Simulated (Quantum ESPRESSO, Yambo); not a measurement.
Two runs on BiOBr (P4/nmm).

The database entry behind the starting cell differs from later determinations by our own check (0.1 to 0.3 % short, probably kX units), so it need not match the best structure at ambient conditions.

It takes space group P4/nmm (No. 129, tetragonal). Conventional cell: a = 3.916 Å, b = 3.916 Å, c = 8.077 Å, α = 90.00°, β = 90.00°, γ = 90.00°. Bi has 4 O at 2.32 Å and 4 Br at 3.18 Å nearest. Nearest to Br lie 4 Bi at 3.18 Å. Nearest to O lie 4 Bi at 2.32 Å. Farther neighbours and most contacts between anions are not listed.

```
Bi Br O
1.0
     3.91600    0.00000    0.00000
     0.00000    3.91600    0.00000
     0.00000    0.00000    8.07700
Bi Br O
2 2 2
Cartesian
  0.0000 1.9580 1.2439
  1.9580 0.0000 6.8331
  0.0000 1.9580 5.2743
  1.9580 0.0000 2.8027
  0.0000 0.0000 0.0000
  1.9580 1.9580 0.0000
```

The cell and positions come from the Crystallography Open Database and are kept as given unless a step says otherwise. Spin-orbit coupling is left out unless a run names it.

The first (Yambo, G0W0 on PBEsol, norm-conserving files, 4×4×2 mesh, 256 bands, screening to 156.5 eV, Godby-Needs plasmon pole) moved the gap on the mesh from 2.21 eV to 3.65 eV.

Question: What gap does the second give (Yambo, one-shot Hartree-Fock on PBEsol, norm-conserving files, 4×4×2 mesh, 256 bands, static)?

9.82 eV, that is +6.17 eV from the first. Without screening, exchange opens the gap far too much.

A denser mesh or path gives a starting gap of 2.10 eV: the GW mesh misses a band edge, so its gaps are not the fundamental one.

The 4×4×2 mesh is coarse for this cell, which bears on the long-range parts of exchange and screening.

Wall times in the study that this comes from, which may hold more runs than are used here (BiBrO, 6 atoms, cutoff 72 Ry), all on 16 MPI ranks of Arm Neoverse V2, shared host:

| program | run | level | k-mesh | bands | wall time |
| --- | --- | --- | --- | --- | --- |
| Quantum ESPRESSO's pw.x | SCF | PBEsol | 6×6×4 | – | 19 s |
| Quantum ESPRESSO's pw.x | states at fixed density | PBEsol | 4×4×2 | 562 | 2.3 min |

Each time is that of one step. Some steps read the files of earlier runs, which need not all be listed here.

[Paths, hosts, dates, memory and timing lines, banners, echoed tables and standing remarks are left out of the program output.]

[Logs are printed without paths, hosts, clocks, repeated set-up lines and the standing remarks that a program may print on its own settings, such as how far it seeks lower states.]

[Runs of the session that timed out or met a known fault of the program may be left out.]

[Hosts, paths, dates, database ids (printed as entryN), source tags and the programs' standing remarks are cut or masked in the printed files.]

[This study's Quantum ESPRESSO runs used version 7.5.]
